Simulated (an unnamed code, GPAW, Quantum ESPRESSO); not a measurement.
# Bands by layer and vacuum level of the (311) face of fcc Al (9-atom slab), part 4 of 7

Wanted: the bands by layer, the work function or ionisation potential, and valence spectra of the (311) face of fcc Al (9-atom slab).

unnamed code, Quantum ESPRESSO 7.5 and GPAW 26.7.0; DFT, LDA, plane-wave PAW, default files, scalar-relativistic (the session's first sound run).

So far, work function, upper face (eV): step 3 (relaxing the atoms, LDA) 4.48; step 4 (bands by layer, LDA) 4.47; step 6 (Quantum ESPRESSO: planar potential) 4.48.

## (7) Projected DOS and spectra

Level of this step: DFT, LDA, plane waves, ultrasoft GBRV pseudopotentials, scalar-relativistic (Quantum ESPRESSO).

projwfc.x splits the states by atom and shell, which the spectra need, since each shell has its own cross section.

The input, projwfc.in:

```
&projwfc
  prefix = 'pes'
  outdir = './tmp'
  filpdos = 'pes'
  ngauss = 0
  degauss = 0.01102
  DeltaE = 0.05
  Emin = -29.3
  Emax = 12.7
/
```

The run is started by

```bash
$ OMP_NUM_THREADS=1 mpirun -n 4 projwfc.x -in projwfc.in > projwfc.out
```

The log of the run:

```text
[banner, memory and clock lines left out]
Program PROJWFC v.7.5 starts

          URL

     ./tmp/pes.save/

     IMPORTANT: XC functional enforced from input :
     Exchange-correlation= PZ
                           (   1   1   0   0   0   0   0)
     Any further DFT definition will be discarded
     Please, verify this is what you really want

     negative rho (up, down):  3.291E-04 0.000E+00

     Gaussian broadening (read from input): ngauss,degauss=   0    0.011020

     Calling projwave ....
     one sub-group per band group will be used

     linear algebra parallelized on   4 procs

  Problem Sizes
  natomwfc =           36
  nx       =           18
  nbnd     =           25
  nkstot   =           91
  npwx     =         2570
  nkb      =           81

     Atomic states used for projection
     (read from pseudopotential files):

     state #   1: atom   1 (Al ), wfc  1 (l=0 m= 1)
     state #   2: atom   1 (Al ), wfc  2 (l=1 m= 1)
     state #   3: atom   1 (Al ), wfc  2 (l=1 m= 2)
     state #   4: atom   1 (Al ), wfc  2 (l=1 m= 3)
     state #   5: atom   2 (Al ), wfc  1 (l=0 m= 1)
     state #   6: atom   2 (Al ), wfc  2 (l=1 m= 1)
     state #   7: atom   2 (Al ), wfc  2 (l=1 m= 2)
     state #   8: atom   2 (Al ), wfc  2 (l=1 m= 3)
     state #   9: atom   3 (Al ), wfc  1 (l=0 m= 1)
     state #  10: atom   3 (Al ), wfc  2 (l=1 m= 1)
     state #  11: atom   3 (Al ), wfc  2 (l=1 m= 2)
     state #  12: atom   3 (Al ), wfc  2 (l=1 m= 3)
     state #  13: atom   4 (Al ), wfc  1 (l=0 m= 1)
     state #  14: atom   4 (Al ), wfc  2 (l=1 m= 1)
     state #  15: atom   4 (Al ), wfc  2 (l=1 m= 2)
     state #  16: atom   4 (Al ), wfc  2 (l=1 m= 3)
[...]
state #  29: atom   8 (Al ), wfc  1 (l=0 m= 1)
     state #  30: atom   8 (Al ), wfc  2 (l=1 m= 1)
     state #  31: atom   8 (Al ), wfc  2 (l=1 m= 2)
     state #  32: atom   8 (Al ), wfc  2 (l=1 m= 3)
     state #  33: atom   9 (Al ), wfc  1 (l=0 m= 1)
     state #  34: atom   9 (Al ), wfc  2 (l=1 m= 1)
     state #  35: atom   9 (Al ), wfc  2 (l=1 m= 2)
     state #  36: atom   9 (Al ), wfc  2 (l=1 m= 3)

 k =   0.0000000000  0.0000000000  0.0000000000
==== e(   1) =   -10.16142 eV ====
     psi = 0.172*[#  17]+0.148*[#  13]+0.148*[#  21]+0.116*[#   9]+0.116*[#  25]
          +0.059*[#   5]+0.059*[#  29]+0.030*[#   1]+0.030*[#  33]+0.021*[#   6]
          +0.021*[#  30]+0.019*[#   2]+0.019*[#  34]+0.014*[#  10]+0.014*[#  26]
          +0.004*[#  14]+0.004*[#  22]
    |psi|^2 = 0.994
==== e(   2) =    -9.31802 eV ====
     psi = 0.123*[#  18]+0.105*[#   9]+0.105*[#  25]+0.101*[#   5]+0.101*[#  29]
          +0.074*[#  14]+0.074*[#  22]+0.066*[#   1]+0.066*[#  33]+0.040*[#  13]
          +0.040*[#  21]+0.027*[#   2]+0.027*[#  34]+0.016*[#  10]+0.016*[#  26]
          +0.006*[#   6]+0.006*[#  30]
    |psi|^2 = 0.994
==== e(   3) =    -8.00557 eV ====
     psi = 0.138*[#  10]+0.138*[#  26]+0.098*[#   1]+0.098*[#  33]+0.090*[#  14]
          +0.090*[#  22]+0.086*[#   5]+0.086*[#  29]+0.061*[#  17]+0.016*[#  13]
          +0.016*[#  21]+0.014*[#   9]+0.014*[#  25]+0.013*[#   2]+0.013*[#  34]
          +0.012*[#   6]+0.012*[#  30]
    |psi|^2 = 0.994
==== e(   4) =    -6.29818 eV ====
     psi = 0.125*[#  18]+0.124*[#   1]+0.124*[#  33]+0.114*[#  10]+0.114*[#  26]
          +0.087*[#   6]+0.087*[#  30]+0.053*[#  13]+0.053*[#  21]+0.035*[#   5]
          +0.035*[#  29]+0.014*[#   9]+0.014*[#  25]+0.007*[#  14]+0.007*[#  22]
          +0.001*[#   8]+0.001*[#  32]
    |psi|^2 = 0.994
==== e(   5) =    -4.23136 eV ====
     psi = 0.154*[#   1]+0.154*[#  33]+0.138*[#   6]+0.138*[#  30]+0.116*[#  14]
          +0.116*[#  22]+0.060*[#  17]+0.026*[#   9]+0.026*[#  25]+0.022*[#   2]
          +0.022*[#  34]+0.005*[#   8]+0.005*[#  32]+0.002*[#  12]+0.002*[#  28]

    |psi|^2 = 0.990
==== e(   6) =    -3.78833 eV ====
     psi = 0.229*[#  20]+0.188*[#  16]+0.188*[#  24]+0.103*[#  12]+0.103*[#  28]
          +0.027*[#   8]+0.027*[#  32]+0.025*[#   5]+0.025*[#  29]+0.016*[#   9]
          +0.016*[#  25]+0.006*[#   1]+0.006*[#  33]+0.004*[#  10]+0.004*[#  13]
          +0.004*[#  21]+0.004*[#  26]+0.004*[#   6]+0.004*[#  30]+0.002*[#   4]
          +0.002*[#  36]+0.002*[#  18]+0.001*[#   2]+0.001*[#  34]
    |psi|^2 = 0.997
==== e(   7) =    -3.70660 eV ====
     psi = 0.150*[#  17]+0.142*[#  13]+0.142*[#  21]+0.073*[#   9]+0.073*[#  25]
          +0.061*[#  12]+0.061*[#  28]+0.053*[#   8]+0.053*[#  32]+0.025*[#   5]
          +0.025*[#  29]+0.024*[#  16]+0.024*[#  24]+0.020*[#   4]+0.020*[#  36]
          +0.006*[#  10]+0.006*[#  26]+0.005*[#   6]+0.005*[#  30]+0.004*[#  14]
[...]
|psi|^2 = 0.985
==== e(   8) =    -2.93471 eV ====
     psi = 0.103*[#   8]+0.103*[#  32]+0.083*[#   9]+0.083*[#  25]+0.068*[#  18]
[...]
+0.001*[#   2]+0.001*[#  34]+0.001*[#  10]+0.001*[#  26]
    |psi|^2 = 0.987
==== e(   9) =    -2.83136 eV ====
     psi = 0.136*[#  12]+0.136*[#  28]+0.092*[#   5]+0.092*[#  29]+0.080*[#  16]
[...]
+0.002*[#  17]+0.001*[#  10]+0.001*[#  26]
    |psi|^2 = 0.987
==== e(  10) =    -2.26824 eV ====
     psi = 0.116*[#   1]+0.116*[#  33]+0.107*[#  18]+0.083*[#   2]+0.083*[#  34]
[...]
+0.002*[#  25]
    |psi|^2 = 0.985
==== e(  11) =    -1.69785 eV ====
     psi = 0.106*[#   4]+0.106*[#  36]+0.100*[#  17]+0.095*[#   8]+0.095*[#  32]
[...]
+0.005*[#  30]+0.003*[#   2]+0.003*[#  34]
    |psi|^2 = 0.984
==== e(  12) =    -1.29560 eV ====
     psi = 0.142*[#  20]+0.090*[#   5]+0.090*[#  29]+0.071*[#   2]+0.071*[#  34]
[...]
+0.008*[#  22]+0.006*[#  13]+0.006*[#  21]+0.005*[#  18]
    |psi|^2 = 0.976
==== e(  13) =    -0.09589 eV ====
     psi = 0.215*[#   2]+0.215*[#  34]+0.075*[#  14]+0.075*[#  22]+0.069*[#   1]
[...]
+0.002*[#  28]
    |psi|^2 = 0.974
==== e(  14) =    -0.04885 eV ====
     psi = 0.128*[#   4]+0.128*[#  36]+0.089*[#  13]+0.089*[#  21]+0.082*[#  18]
[...]
+0.007*[#  20]
    |psi|^2 = 0.976
==== e(  15) =     0.33362 eV ====
     psi = 0.130*[#  16]+0.130*[#  24]+0.065*[#   5]+0.065*[#  29]+0.053*[#   6]
[...]
+0.002*[#   9]+0.002*[#  25]+0.001*[#  13]+0.001*[#  21]
    |psi|^2 = 0.968
==== e(  16) =     1.82353 eV ====
     psi = 0.121*[#   2]+0.121*[#  34]+0.116*[#   6]+0.116*[#  30]+0.066*[#  20]
[...]
+0.001*[#  24]
    |psi|^2 = 0.966
[...]
+0.002*[#  26]
[...]
+0.002*[#  36]
[...]
+0.001*[#  34]
[...]
+0.002*[#  29]
[...]
+0.001*[#  21]
[...]
+0.002*[#  36]
[...]
+0.002*[#  28]+0.001*[#  10]+0.001*[#  26]
[...]
+0.002*[#   2]+0.002*[#  34]
[...]
k =   0.0000000000  0.0335012605  0.0000000000
[...]
+0.003*[#  12]+0.003*[#  28]+0.002*[#   8]+0.002*[#  32]
[...]
+0.002*[#  28]+0.001*[#   4]+0.001*[#  36]
[...]
+0.001*[#  36]
[...]
+0.002*[#   8]+0.002*[#  32]
[...]
+0.002*[#  20]+0.002*[#  24]+0.001*[#  18]
[...]
+0.001*[#  26]
[...]
+0.003*[#   2]+0.003*[#  34]
[...]
+0.001*[#   9]+0.001*[#  25]
[...]
+0.003*[#  26]
[...]
+0.006*[#  28]+0.003*[#  20]
[...]
+0.003*[#  14]+0.003*[#  22]
[...]
+0.004*[#  30]+0.004*[#  32]+0.002*[#  16]+0.002*[#  24]
[...]
+0.002*[#   9]+0.002*[#  25]
[...]
+0.003*[#  16]+0.003*[#  24]
[...]
+0.004*[#   8]+0.004*[#  32]+0.004*[#  10]+0.004*[#  26]
[...]
+0.003*[#  16]+0.003*[#  24]
[...]
+0.003*[#  12]+0.003*[#  28]
[...]
+0.003*[#  36]+0.003*[#  12]+0.003*[#  28]
[...]
+0.003*[#   2]+0.003*[#  34]+0.003*[#  14]+0.003*[#  22]
[...]
+0.002*[#  20]
[...]
+0.002*[#   2]+0.002*[#  34]
[...]
k =   0.0000000000  0.0670025210  0.0000000000
[...]
+0.002*[#  36]
[...]
+0.004*[#  36]+0.003*[#  20]
[...]
+0.001*[#  24]
[...]
+0.020*[#  36]+0.019*[#  18]+0.015*[#  13]+0.015*[#  21]
[...]
+0.003*[#  28]+0.002*[#   4]+0.002*[#  36]
[...]
+0.002*[#   1]+0.002*[#  33]+0.002*[#  20]
[...]
+0.007*[#  17]+0.007*[#  25]+0.004*[#   8]+0.004*[#  32]
[...]
+0.002*[#  30]+0.002*[#   8]+0.002*[#  32]+0.001*[#  18]
[...]
k =   0.0000000000  0.1005037815  0.0000000000
[...]
+0.006*[#  13]+0.006*[#  21]+0.001*[#  12]+0.001*[#  28]
[...]
+0.005*[#   9]+0.005*[#  25]+0.003*[#   8]+0.003*[#  32]
[...]
+0.004*[#   2]+0.004*[#  34]+0.003*[#   1]+0.003*[#  33]
[...]
k =   0.0000000000  0.1340050420  0.0000000000
[...]
+0.015*[#  12]+0.015*[#  28]+0.008*[#  18]+0.005*[#  17]
[...]
+0.003*[#   6]+0.003*[#  30]+0.002*[#  16]+0.002*[#  24]
[...]
+0.003*[#  26]+0.003*[#   8]+0.003*[#  32]
[...]
k =   0.0000000000  0.1675063025  0.0000000000
[...]
+0.008*[#  22]+0.007*[#  20]+0.003*[#  17]
[...]
+0.002*[#   5]+0.002*[#  29]+0.001*[#  18]
[...]
k =   0.0000000000  0.2010075631  0.0000000000
[...]
+0.007*[#  36]+0.004*[#   6]+0.004*[#  30]
[...]
+0.008*[#  29]+0.002*[#  20]+0.001*[#  18]
[...]
k =   0.0000000000  0.2345088236  0.0000000000
[...]
+0.011*[#  21]+0.010*[#   5]+0.010*[#  29]
[...]
+0.007*[#  18]+0.003*[#   1]+0.003*[#  33]
[...]
+0.002*[#  36]+0.001*[#  12]+0.001*[#  28]
[...]
+0.052*[#   7]+0.052*[#  31]+0.018*[#   3]+0.018*[#  35]
[...]
k =   0.0000000000  0.2680100841  0.0000000000
[...]
[... cut ...]
[...]
+0.002*[#  11]+0.002*[#  27]+0.002*[#   6]+0.002*[#  30]
[...]
+0.006*[#  20]+0.003*[#  12]+0.003*[#  28]
[...]
+0.006*[#  14]+0.006*[#  22]+0.002*[#   2]+0.002*[#  34]
[...]
+0.002*[#  28]
[...]
+0.001*[#  23]
[...]
+0.002*[#  10]+0.002*[#  26]+0.001*[#  14]+0.001*[#  22]
[...]
+0.001*[#  15]+0.001*[#  18]+0.001*[#  23]
[...]
+0.001*[#  19]
[...]
+0.005*[#   7]+0.005*[#  31]+0.003*[#  12]+0.003*[#  28]
[...]
+0.004*[#   6]+0.004*[#  30]+0.003*[#   1]+0.003*[#  33]
[...]
+0.007*[#  22]+0.005*[#   6]+0.005*[#  30]+0.002*[#  18]
[...]
+0.003*[#  20]
[...]
+0.003*[#  32]
[...]
+0.002*[#   2]
[...]
k =   0.4444444444  0.3015113446  0.0000000000
[...]
+0.002*[#  28]
[...]
+0.002*[#  22]+0.001*[#  18]
[...]
+0.002*[#   2]+0.002*[#  34]+0.002*[#  10]+0.002*[#  26]
[...]
+0.003*[#   6]+0.003*[#  30]
[...]
+0.005*[#  34]+0.003*[#  17]
[...]
+0.001*[#   2]+0.001*[#  34]
[...]
+0.002*[#   6]+0.002*[#  30]
[...]
psi = 0.136*[#  18]+0.102*[#   1]+0.102*[#  33]+0.052*[#  10]+0.052*[#  26]
[...]
|psi|^2 = 0.985
==== e(  11) =    -1.19499 eV ====
     psi = 0.088*[#  15]+0.088*[#  23]+0.082*[#   7]+0.082*[#  31]+0.069*[#  13]
[...]
+0.002*[#   2]+0.002*[#  34]
    |psi|^2 = 0.985
==== e(  12) =    -0.95047 eV ====
     psi = 0.092*[#   3]+0.092*[#  35]+0.076*[#   1]+0.076*[#  33]+0.070*[#  13]
[...]
+0.002*[#  28]+0.001*[#   8]+0.001*[#  32]
    |psi|^2 = 0.978
==== e(  13) =     0.67746 eV ====
     psi = 0.095*[#  14]+0.095*[#  22]+0.084*[#   6]+0.084*[#  30]+0.073*[#  20]
[...]
+0.005*[#   9]+0.005*[#  25]+0.002*[#  18]
    |psi|^2 = 0.973
==== e(  14) =     0.83956 eV ====
     psi = 0.107*[#   1]+0.107*[#  33]+0.084*[#  17]+0.080*[#  11]+0.080*[#  27]
[...]
|psi|^2 = 0.972
==== e(  15) =     1.11426 eV ====
     psi = 0.136*[#   3]+0.136*[#  35]+0.079*[#  14]+0.079*[#  22]+0.075*[#  19]
[...]
+0.002*[#  26]
    |psi|^2 = 0.957
==== e(  16) =     1.63974 eV ====
     psi = 0.112*[#  20]+0.099*[#  16]+0.099*[#  24]+0.046*[#  14]+0.046*[#  22]
[...]
+0.022*[#  18]+0.019*[#   7]+0.019*[#  31]+0.017*[#   8]+0.017*[#  32]
          +0.007*[#  11]+0.007*[#  27]+0.006*[#  13]+0.006*[#  21]+0.006*[#   1]
          +0.006*[#  33]+0.004*[#   2]+0.004*[#  34]+0.004*[#   3]+0.004*[#  35]
          +0.002*[#  15]+0.002*[#  23]
    |psi|^2 = 0.899
==== e(  17) =     1.81840 eV ====
     psi = 0.164*[#  17]+0.107*[#  13]+0.107*[#  21]+0.055*[#   9]+0.055*[#  25]
          +0.053*[#  15]+0.053*[#  23]+0.046*[#  19]+0.027*[#  12]+0.027*[#  28]
          +0.025*[#   8]+0.025*[#  32]+0.019*[#  11]+0.019*[#  27]+0.018*[#   2]
          +0.018*[#  34]+0.013*[#  16]+0.013*[#  24]+0.007*[#   6]+0.007*[#  30]
          +0.006*[#  10]+0.006*[#  26]+0.005*[#   5]+0.005*[#  29]+0.004*[#   4]
          +0.004*[#  36]+0.004*[#   7]+0.004*[#  31]+0.002*[#   1]+0.002*[#  33]
          +0.001*[#  14]+0.001*[#  22]
    |psi|^2 = 0.900
==== e(  18) =     2.33629 eV ====
     psi = 0.126*[#   2
```

This step gave:

- share of occupied states in no projected shell: 0.0154 of the occupied states in the window
- DOS at the Fermi level: 3.710 states/eV/cell

(Continued in part 5 of 7.)

[Logs are printed without paths, hosts, clocks, repeated set-up lines and the standing remarks that a program may print on its own settings, such as how far it seeks lower states.]

[Hosts, paths, dates, database ids (printed as entryN), source tags and the programs' standing remarks are cut or masked in the printed files.]

[Maps of the electrostatic potential energy from the unnamed code leave out the sawtooth potential of an applied field or a dipole correction, so their vacuum need not be flat; work functions include it.]
